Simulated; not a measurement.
# From PBE to G0W0: SnSe2 (layers cut from the bulk crystal)

Aim: the quasiparticle gap of SnSe2 (layers cut from the bulk crystal), starting from PBE.

Method: PBE, then G0W0 on it, plane waves, PAW.

### 1. Starting point

The cell holds 3 atoms: 2 Se and 1 Sn. Cell: a = 3.811 Å, b = 3.811 Å, c = 33.300 Å, α = 90.0°, β = 90.0°, γ = 120.0°. It derives from SnSe2. Vacuum lies along c.

Structure file:

```cif
data_structure
_symmetry_space_group_name_H-M 'P 1'
_symmetry_Int_Tables_number 1
_cell_length_a 3.8110
_cell_length_b 3.8110
_cell_length_c 33.3000
_cell_angle_alpha 90.000
_cell_angle_beta 90.000
_cell_angle_gamma 120.000
_cell_volume 418.84
loop_
_atom_site_label
_atom_site_type_symbol
_atom_site_fract_x
_atom_site_fract_y
_atom_site_fract_z
_atom_site_occupancy
Se1 Se 0.33333 0.66667 0.45412 1
Sn2 Sn 0.00000 0.00000 0.50000 1
Se3 Se 0.66667 0.33333 0.54588 1
```

The start is a generated structure, not a measured one. In the band run's own cell and settings the largest force is 0.08 eV/Å. The Coulomb interaction is cut off across the vacuum.

### 2. Relaxing the structure

The structure is relaxed first.

This step: DFT, PBE-D3(BJ), plane waves, PAW; PAW set soft_1.

input.yaml reads:

```yaml
crystal:
  lattice:
    - [3.811, 0.0, 0.0]
    - [-1.9055, 3.3004228138, 0.0]
    - [0.0, 0.0, 33.3]
  atoms:
    - { symbol: Se, position: [0.33333333, 0.66666667, 0.4541182028] }
    - { symbol: Sn, position: [0.0, 0.0, 0.5] }
    - { symbol: Se, position: [0.66666667, 0.33333333, 0.5458817972] }
  periodic: [true, true, false]
kpoints:
  mp_grid: { grid: [6, 6, 1] }
hamiltonian:
  xc: pbe
  dispersion: d3bj
  pseudopotentials: { kind: paw, paw: { folder: soft_1 } }
scf:
  occupations: { method: fermi_dirac, width: 0.02 }
relax:
  f_tol: 0.01
  max_steps: 100
  cell: {}
output:
  write_density: true
  write_potential: true
  elf: true
  volumetric_format: npy
```

Command:

```
$ dft run input.yaml --threads 2 --pin off --max-ram 92160MiB --backend cuda --events-out ev --progress --plain --runs-dir out --devices 1 --max-vram 13GiB
```

Numbers of over 12 decimals in the logs are rounded to 6 here.

Log:

```text
GPUs: using 1 of 1 available (devices: 1).
Engine: dft, x86_64-unknown-linux-gnu
Pseudopotentials: kind: paw
Pseudopotential: Se, paw, valence charge 16, recommended cutoff 420 eV (normal), soft_1/Se.paw
Pseudopotential: Sn, paw, valence charge 14, recommended cutoff 420 eV (normal), soft_1/Sn.paw
Functional definition: PBE
  parameter kappa = 0.804
  parameter beta = 0.066725
  exchange = pbe_x(kappa = kappa, mu = beta*pi^2/3)
  correlation = pbe_c(beta = beta)
device memory: the entry about to start is reckoned to put 2.4 GiB on a device that reports 60.7 GiB free (of which the cap on the GPU budget leaves the run 13.0 GiB)
GPU FFT provider: cuFFT
GPU libraries: cuBLAS 13.8.2, cuFFT 12.4.0, cuSOLVER 12.3.4
Crystal: 3 atoms, lattice volume = 418.844 Å³
Basis set: ecut = 420 eV, 8175 PW (Γ), exchange–correlation on 54×54×450 points (8 copies of the dense FFT grid, shifted against one another)
Bands: 28, of which v1, the nominal top of the filled ones, is band 23 counted from 1 (22 counted from 0)
Symmetry: 12 space group operations
Space group: P-3m1 (ITA 164), of the structure as read, at distance tolerance 7.5e-5 Å
k-points: 7 of 36
Non-local potential: Se, projectors of the file, l = 0: 2, l = 1: 2, l = 2: 3, l = 3: 1
Non-local potential: Sn, projectors of the file, l = 0: 2, l = 1: 2, l = 2: 2, l = 3: 1
PAW form: soft (Blöchl's): semilocal exchange-correlation on the pseudo side does not see the compensation charge
PAW one-centre angular grid: Se, 590 points (default); XC on 64 Gauss nodes
PAW one-centre angular grid: Sn, 590 points (default); XC on 64 Gauss nodes
Initial density: superposition of atomic densities (neutral atoms: chi_scale 0, normalization atom)
Initial wavefunctions: pseudopotential atomic-orbital guess
GPU buffer pool allocated for 164025 grid points (all kernels)
GPU transforms: local potential and band sums: pruned to the plane-wave sphere, on 25×25×225
Functional: x = pbe(κ = 0.804, μ = 0.219515), c = pbe(β = 0.066725)
iter 1 solved again at ethr=2.31e-3 eV; its pass at ethr=3.10e-3 eV (dr2=1.06e0 eV) is discarded
SCF iter   1: F=—  HF=-16964.457668 eV  |F-HF|=—  |Δ(HF+E_count)|=         —  Δρ=1.34e-2  dr2=1.07e0  ethr=2.31e-3  ⟨swp⟩=1.7  Hψ=1639  notcnv=0
preconditioner: auto → Resta (q_TF=auto, 1.888 Å⁻¹)  ε∞=1.3  [insulator: Δε(μ)=1.292 eV  Ē_g=15.816 eV  σ=0.020 eV  W_gap=1.00  n_scr=20 (ndim 8)  ℏωp=9.3 eV  f_vac=0.791  D(μ)=0.00/eV (n_scr^D=0)  ε∞_Penn≈1.3  vacuum switching on, ρ_ref=1.8e-2 e/Å³]
SCF iter   2: F=—  HF=-16964.177139 eV  |F-HF|=—  |Δ(HF+E_count)|=   2.81e-1  Δρ=5.74e-3  dr2=1.39e-1  ethr=2.31e-3  ⟨swp⟩=4.0  Hψ=386  notcnv=0
SCF iter   3: F=—  HF=-16964.162794 eV  |F-HF|=—  |Δ(HF+E_count)|=   1.43e-2  Δρ=2.91e-3  dr2=3.48e-2  ethr=3.03e-4  ⟨swp⟩=3.6  Hψ=378  notcnv=0  defer=6
SCF iter   4: F=—  HF=-16964.160077 eV  |F-HF|=—  |Δ(HF+E_count)|=   2.72e-3  Δρ=8.27e-4  dr2=2.73e-3  ethr=7.57e-5  ⟨swp⟩=3.1  Hψ=339  notcnv=0  defer=6
SCF iter   5: F=—  HF=-16964.160208 eV  |F-HF|=—  |Δ(HF+E_count)|=   1.32e-4  Δρ=1.48e-4  dr2=5.87e-5  ethr=5.93e-6  ⟨swp⟩=2.9  Hψ=320  notcnv=0  defer=6
SCF iter   6: F=—  HF=-16964.160352 eV  |F-HF|=—  |Δ(HF+E_count)|=   1.44e-4  Δρ=4.04e-5  dr2=6.08e-6  ethr=1.28e-7  ⟨swp⟩=3.6  Hψ=442  notcnv=0  defer=6
SCF iter   7: F=—  HF=-16964.160354 eV  |F-HF|=—  |Δ(HF+E_count)|=   2.01e-6  Δρ=1.19e-5  dr2=3.02e-7  ethr=1.32e-8  ⟨swp⟩=2.9  Hψ=310  notcnv=0  defer=6
SCF iter   8: F=-16964.160355 eV  HF=-16964.160355 eV  |F-HF|=2.80e-9  |Δ(HF+E_count)|=   3.82e-7  Δρ=1.25e-6  dr2=5.76e-9  ethr=2.17e-10  ⟨swp⟩=14.0  Hψ=1852  notcnv=0
SCF 1 converged in 8 iterations: F = -16964.160355 eV  dr2 = 5.76e-9
  greatest PAW one-centre occupation: 1.000 electrons in one spin orbital (limit 2), on the Se atom at site 2 (counted from 0), in its partial waves of l = 2
relax step   1: F+E_penalty+E_count = -16964.16035450 eV  Δ(F+E_penalty+E_count) = +0.000e0 eV  max|allowed force component| = 7.779e-1 eV/Å  Δτ_max = 0.0000 Å  P = +1.700 N/m  Ω = 418.844 Å³  fix = [c, alpha, beta]  reactions: c +0.000 N/m  (8 SCF iters, dr2 threshold 1.00e-7 eV, accepted)
[...]
relax step   2: F+E_penalty+E_count = -16964.08456248 eV  Δ(F+E_penalty+E_count) = +7.579e-2 eV  max|allowed force component| = 1.066e0 eV/Å  Δτ_max = 0.1972 Å  P = -1.014 N/m  Ω = 418.768 Å³  energy of the carried Pulay correction = +9.884e-7 eV  fix = [c, alpha, beta]  (7 SCF iters, dr2 threshold 3.00e-7 eV, rejected (line search))
[...]
relax step   3: F+E_penalty+E_count = -16964.21916141 eV  Δ(F+E_penalty+E_count) = -5.881e-2 eV  max|allowed force component| = 7.110e-2 eV/Å  Δτ_max = 0.0784 Å  P = -0.085 N/m  Ω = 422.316 Å³  energy of the carried Pulay correction = -4.486e-5 eV  fix = [c, alpha, beta]  reactions: c -0.000 N/m  (9 SCF iters, accepted)
[...]
relax step   4: F+E_penalty+E_count = -16964.21969259 eV  Δ(F+E_penalty+E_count) = -5.312e-4 eV  max|allowed force component| = 4.642e-3 eV/Å  Δτ_max = 0.0072 Å  P = +0.004 N/m  Ω = 422.457 Å³  energy of the carried Pulay correction = -4.668e-5 eV  fix = [c, alpha, beta]  reactions: c +0.000 N/m  (4 SCF iters, dr2 threshold 3.00e-7 eV, accepted)
[...]
relax step   5: F+E_penalty+E_count = -16964.21973842 eV  Δ(F+E_penalty+E_count) = -4.582e-5 eV  max|allowed force component| = 4.716e-3 eV/Å  Δτ_max = 0.0000 Å  P = +0.003 N/m  Ω = 422.457 Å³  fix = [c, alpha, beta]  reactions: c +0.000 N/m  stress off target by 2.88e-3 N/m on what of the cell is left free  SCF on the basis re-selected at this cell (its energy is not comparable with the rows above)  (7 SCF iters)
basis re-selected at this cell: Δ(F+E_penalty+E_count) = -4.582e-5 eV, ΔP = -0.001 N/m vs the last step (what re-selecting the basis moved, of the pressure what is left beyond the Pulay correction that the steps carried, after the strain that the cell walked since its last selection, with what the two solves' SCF thresholds leave and, on support functions, any second-order correction that the steps lacked; it is no m [...]
WARN: The input density's exchange-correlation potential varies sharply where the density is thin. Do not read a vacuum level from v_tot or v_xc, or from such a field of the output density. On a cell that repeats whose density bears no net charge and no dipole along the vacuum's axis use v_es (v_loc + v_h of the components); under efield.dipole_correction with no amplitude use v_es + v_field, which holds any external [...]
SCF converged after 7 iterations
Free energy (F): -16964.219738 eV
Harris-Foulkes:  -16964.219738 eV  (|F-HF|=1.55e-8)
Internal energy: -16964.219738 eV  (E = F + TS)
E sigma→0 (E₀):  -16964.219738 eV
Fermi energy:    -5.577425 eV
--- Per-component energies (eV) ---
  E_band       = -1498.754019
  E_kinetic    = 389.227571
  E_local      = -107420.160126  (includes V_loc(G=0)·N_el)
  E_nonlocal   = -563.659932
  E_hartree    = 53529.377901
  E_xc         = -295.038454
  E_vxc        = -259.755683  (∫ρ·V_xc dr)
  E_paw        = -8631.800990  (= ΣΔE_a)
  E_vpaw       = -703.161148  (= ΣTr[D̂ρ^β])
  E_aug_tail   = -0.000470  (compensation charges beyond the density's cutoff)
  E_ewald      = 46028.590934
  E_disp       = -0.756172  (pairwise vdW)
  E_smearing   = -0.000000  (= −TS)
  E_closure    = -0.000000  (closes the sum)
  Σ components = -16964.219738   (vs F -16964.219738, Δ=0.00e0)
--- Forces (eV/Å), atoms counted from 1 ---
  atom   1  Se     0.00000000     0.00000000     0.00471581
  atom   2  Sn     0.00000000    -0.00000000     0.00000000
  atom   3  Se    -0.00000000    -0.00000000    -0.00471581
  max |Σ_I F_I| component: 2.31e-18 eV/Å
--- 2D stress c σ (N/m, compression-positive) ---
        0.002878      -0.000000      -0.000000
       -0.000000       0.002878       0.000000
       -0.000000       0.000000       0.000000
  P = ½ c Tr σ = 0.0029 N/m
--- Band table (eV; the first three rows and the last of 7) ---
  k-point 0: bands = [... 19 lower, -6.4239, -6.4239, -6.0369, -6.0369, -4.3745, -2.8493, -1.3410, -1.3410, ... 1 higher]
  k-point 1: bands = [... 19 lower, -7.2246, -7.0816, -6.9383, -5.9760, -3.7280, -2.1061, -1.0299 (-1.0299°), -0.8039, ... 1 higher]
  k-point 2: bands = [... 19 lower, -8.2327, -7.8585, -6.7298, -6.1866, -4.6739, -1.7965, -0.5933, -0.2690, ... 1 higher]
  k-point 6: bands = [... 19 lower, -9.6008, -9.2342, -6.8425, -6.8425, -4.1756, -0.7509, -0.7509, 0.6147, ... 1 higher]
  ° read free of the cell's end (the report's vacuum.weakly_bound_levels)
--- Relaxed structure (4 steps of the walk, 3 accepted, 1 SCFs on fresh bases) ---
  F+E_penalty+E_count = -16964.21973842 eV   max|allowed force component| = 4.716e-3 eV/Å   (the final SCF, on the basis selected at the relaxed cell)
  cell:  # Å, volume = 422.4573 Å³
    - [3.827401, 0.0, 0]
    - [-1.913701, 3.314627, 0]
    - [0, 0, 33.3]
  atoms:
    - { symbol: Se, position: [0.333333, 0.666667, 0.451980] }
    - { symbol: Sn, position: [0, 0, 0.500000] }
    - { symbol: Se, position: [0.666667, 0.333333, 0.548020] }
```

Wall time 10 s (1 × NVIDIA H100 80GB HBM3 (shared by 6 runs) with 2 threads of AMD EPYC 7R13 (Zen 3), shared host); peak memory 1.1 GiB; 11 s of CPU time.

Relaxation path:

| step | energy less that of the first step (eV) | largest force component (eV/Å) | volume (Å³) |
| --- | --- | --- | --- |
| 1 | 0.0000 | 0.7779 | 418.84 |
| 2 | 0.0758 | 1.0656 | 418.77 |
| 3 | -0.0588 | 0.0711 | 422.32 |
| 4 | -0.0593 | 0.0046 | 422.46 |
| 5* | -0.0594 | 0.0047 | 422.46 |

Relaxation steps marked * repeat the geometry before them on a plane-wave basis chosen anew for their cell, so energy and pressure can jump there. Relaxation step 2 was tried and not accepted.

The run keeps the 12 symmetry operations that it works with, so distortions that break them were not tested.

| cell as run | before | after | change |
| --- | --- | --- | --- |
| a (Å) | 3.811 | 3.827 | +0.4 % |
| b (Å) | 3.811 | 3.827 | +0.4 % |

The atoms that moved most (Å, along periodic axes as changes of fractional coordinates times the final cell, across vacuum about the mean position):

| atom | dx | dy | dz | length |
| --- | --- | --- | --- | --- |
| Se1 | 0.000 | 0.000 | -0.071 | 0.071 |
| Se3 | 0.000 | 0.000 | 0.071 | 0.071 |

Final coordinates:

```xyz
3
Lattice="3.8274 0.0000 0.0000 -1.9137 3.3146 0.0000 0.0000 0.0000 33.3000" Properties=species:S:1:pos:R:3
Se    0.0000    2.2098   15.0509
Sn    0.0000    0.0000   16.6500
Se    1.9137    1.1049   18.2491
```

The program's warnings for this run: band table not solved further; xc potential rough in thin density.

### 3. Bands along the symmetry lines

Levels along a band path and on the mesh show where this functional puts the band edges.

This step: DFT, PBE, plane waves, PAW; PAW set soft_1.

The cell differs from the one that the last finished run ended in (c 33.300 → 29.600 Å).

input.yaml reads:

```yaml
crystal:
  lattice:
    - [3.8274010816, 0.0, 0.0]
    - [-1.9137005408, 3.3146265671, 0.0]
    - [0.0, 0.0, 29.6]
  atoms:
    - { symbol: Se, position: [0.3333333333, 0.6666666667, 0.4459770115] }
    - { symbol: Sn, position: [0.0, 0.0, 0.5] }
    - { symbol: Se, position: [0.6666666667, 0.3333333333, 0.5540229885] }
  periodic: [true, true, false]
kpoints:
  mp_grid: { grid: [6, 6, 1] }
  band_path:
    path:
      - [0, 0, 0]
      - [0.5, 0, 0]
      - [0.3333333333333, 0.3333333333333, 0]
      - [0, 0, 0]
    npoints: 10
hamiltonian:
  xc: pbe
  pseudopotentials: { kind: paw, paw: { folder: soft_1 } }
scf:
  occupations: { method: fermi_dirac, width: 0.02 }
  n_extra_bands: 5
output:
  eigenvalues: true
  forces: true
  stress: true
  write_density: true
  write_potential: true
  elf: true
  volumetric_format: npy
```

Log:

```text
[...]
GPUs: using 1 of 1 available (devices: 1).
[...]
GPU FFT provider: cuFFT
GPU libraries: cuBLAS 13.8.2, cuFFT 12.4.0, cuSOLVER 12.3.4
Crystal: 3 atoms, lattice volume = 375.518 Å³
Basis set: ecut = 420 eV, 7323 PW (Γ), exchange–correlation on 54×54×400 points (8 copies of the dense FFT grid, shifted against one another)
Bands: 28, of which v1, the nominal top of the filled ones, is band 23 counted from 1 (22 counted from 0)
Symmetry: 12 space group operations
[...]
k-points: 7 of 36
[...]
GPU buffer pool allocated for 145800 grid points (all kernels)
[...]
SCF iter   8: F=-16963.463564 eV  HF=-16963.463564 eV  |F-HF|=1.07e-8  |Δ(HF+E_count)|=   4.17e-7  Δρ=1.76e-6  dr2=2.19e-8  ethr=2.17e-10  ⟨swp⟩=22.7  Hψ=2057  notcnv=0
SCF 1 converged in 8 iterations: F = -16963.463564 eV  dr2 = 2.19e-8
[...]
NSCF: frozen V_eff on 31 k-points
SCF converged after 8 iterations
Free energy (F): -16963.463564 eV
[...]
Internal energy: -16963.463564 eV  (E = F + TS)
E sigma→0 (E₀):  -16963.463564 eV
Fermi energy:    -5.577239 eV
[...]
--- Forces (eV/Å), atoms counted from 1 ---
  atom   1  Se    -0.00000000     0.00000000    -0.07634492
  atom   2  Sn     0.00000000    -0.00000000     0.00000000
  atom   3  Se     0.00000000    -0.00000000     0.07634492
  max |Σ_I F_I| component: 4.63e-18 eV/Å
--- 2D stress c σ (N/m, compression-positive) ---
        1.014694       0.000000       0.000000
        0.000000       1.014694       0.000000
        0.000000       0.000000       0.000000
  P = ½ c Tr σ = 1.0147 N/m
--- Band table (eV; the first three rows and the last of 7) ---
  k-point 0: bands = [... 19 lower, -6.4237, -6.4237, -6.0367, -6.0367, -4.3743, -2.8491, -1.3408, -1.3408, ... 1 higher]
  k-point 1: bands = [... 19 lower, -7.2244, -7.0814, -6.9381, -5.9759, -3.7278, -2.1059, -1.0297 (-1.0297°), -0.8037, ... 1 higher]
  k-point 2: bands = [... 19 lower, -8.2325, -7.8583, -6.7297, -6.1864, -4.6738, -1.7964, -0.5932, -0.2688, ... 1 higher]
  k-point 6: bands = [... 19 lower, -9.6006, -9.2340, -6.8424, -6.8424, -4.1754, -0.7507, -0.7507, 0.6148, ... 1 higher]
  ° read free of the cell's end (the report's vacuum.weakly_bound_levels)
```

The job ended after 5.6 s (1 × NVIDIA H100 80GB HBM3 (shared by 6 runs) with 2 threads; peak memory 1 GiB).

The column dr2 measures how far the density is from self-consistency, as an energy; F and HF (Harris–Foulkes) agree once it is small.

Numbers from this step:

```yaml
filled_bands: 23
gap: 0.7715 eV
valence_top_at: k = (0.100, 0.000, 0.000)
conduction_bottom_at: M
least_direct_gap: 1.117 eV
cell_height: 29.60 Å
thickness_between_outer_atoms: 3.198 Å
ionisation_potential_top_face: 5.964 eV
electron_affinity_top_face: 5.193 eV
```

Over mesh and path the gap is 0.772 eV, from k = (0.100, 0.000, 0.000) to k = (0.500, 0.000, 0.000). The least direct gap found is 1.117 eV, at k = (0.500, 0.000, 0.000). On the 6×6×1 mesh alone the same run gives 0.783 eV, so that mesh misses an edge of PBE: 0.783 − 0.772 = +0.011 eV.

Electronic bands along the path, in eV, zero at the top of the highest nominally filled band:

| point | band 20 | band 21 | band 22 | band 23 | band 24 | band 25 | band 26 | band 27 |
| --- | --- | --- | --- | --- | --- | --- | --- | --- |
| Γ | -0.46 | -0.46 | -0.07 | -0.07 | 1.59 | 3.12 | 4.62 | 4.62 |
| halfway | -1.90 | -1.55 | -0.87 | -0.10 | 1.84 | 4.08 | 5.46 | 5.51 |
| M | -2.33 | -2.19 | -0.75 | -0.34 | 0.77 | 4.08 | 5.34 | 5.62 |
| halfway | -3.05 | -2.56 | -0.89 | -0.72 | 1.53 | 5.06 | 5.22 | 5.71 |
| K | -3.64 | -3.27 | -0.88 | -0.88 | 1.79 | 5.21 | 5.21 | 6.58 |
| halfway | -2.79 | -1.47 | -0.94 | -0.51 | 2.17 | 4.68 | 5.04 | 5.59 |
| Γ | -0.46 | -0.46 | -0.07 | -0.07 | 1.59 | 3.12 | 4.62 | 4.62 |

Valence density in the ca plane at fractional y = 0.000, with atoms of Sn within 0.2 Å of it. It is the smooth field of the valence electrons, not physical close to the nuclei.

Ten steps, logarithmic in the rise over the least value, from '0' (0 e/Å³) to '9' (11 e/Å³), each cell a mean:
```
00000000000000000000126898521000000000000000
00000000000000000001123666321100000000000000
00000000000000000011222232222110000000000000
00000000000000000112222111222211000000000000
00000000000000000122322111223221000000000000
00000000000000000122222111222221000000000000
00000000000000000112222222222210000000000000
00000000000000000011123444321110000000000000
00000000000000000001125787421100000000000000
00000000000000000000126999621000000000000000
```
Columns run along c (16.0 Å, from fractional 0.20 to 0.74 of the cell), rows up along a (3.8 Å). Atoms in or near the plane, at fractional coordinates: Sn at (0.50, 0.00).

ELF in the ca plane at fractional y = 0.000, with atoms of Sn within 0.2 Å of it. It is the smooth field of the valence electrons, not physical close to the nuclei.

Values, 6 rows by 16 columns, each cell a mean:
```
0.00 0.00 0.00 0.00 0.00 0.01 0.05 0.21 0.13 0.17 0.18 0.04 0.01 0.00 0.00 0.00
0.00 0.00 0.00 0.00 0.01 0.08 0.36 0.49 0.29 0.33 0.49 0.30 0.05 0.00 0.00 0.00
0.00 0.00 0.00 0.00 0.02 0.24 0.66 0.67 0.29 0.38 0.70 0.61 0.16 0.01 0.00 0.00
0.00 0.00 0.00 0.00 0.01 0.20 0.61 0.65 0.31 0.38 0.67 0.55 0.13 0.01 0.00 0.00
0.00 0.00 0.00 0.00 0.00 0.05 0.23 0.38 0.25 0.28 0.37 0.19 0.03 0.00 0.00 0.00
0.00 0.00 0.00 0.00 0.00 0.00 0.03 0.19 0.09 0.14 0.15 0.02 0.00 0.00 0.00 0.00
```
Columns run along c (16.0 Å, from fractional 0.20 to 0.74 of the cell), rows up along a (3.8 Å). Atoms in or near the plane, at fractional coordinates: Sn at (0.50, 0.00).

(Continued in part 2 of 2.)

[Paths, hosts, dates, memory and timing lines, banners, echoed tables and standing remarks are left out of the program output.]

[Logs are printed without paths, hosts, clocks, repeated set-up lines and the standing remarks that a program may print on its own settings, such as how far it seeks lower states.]

[Runs of the session that timed out or met a known fault of the program may be left out.]

[Cells called generated may have been cut or substituted from an entry of the Crystallography Open Database or the Materials Project.]

[Hosts, paths, dates, database ids (printed as entryN), source tags and the programs' standing remarks are cut or masked in the printed files.]
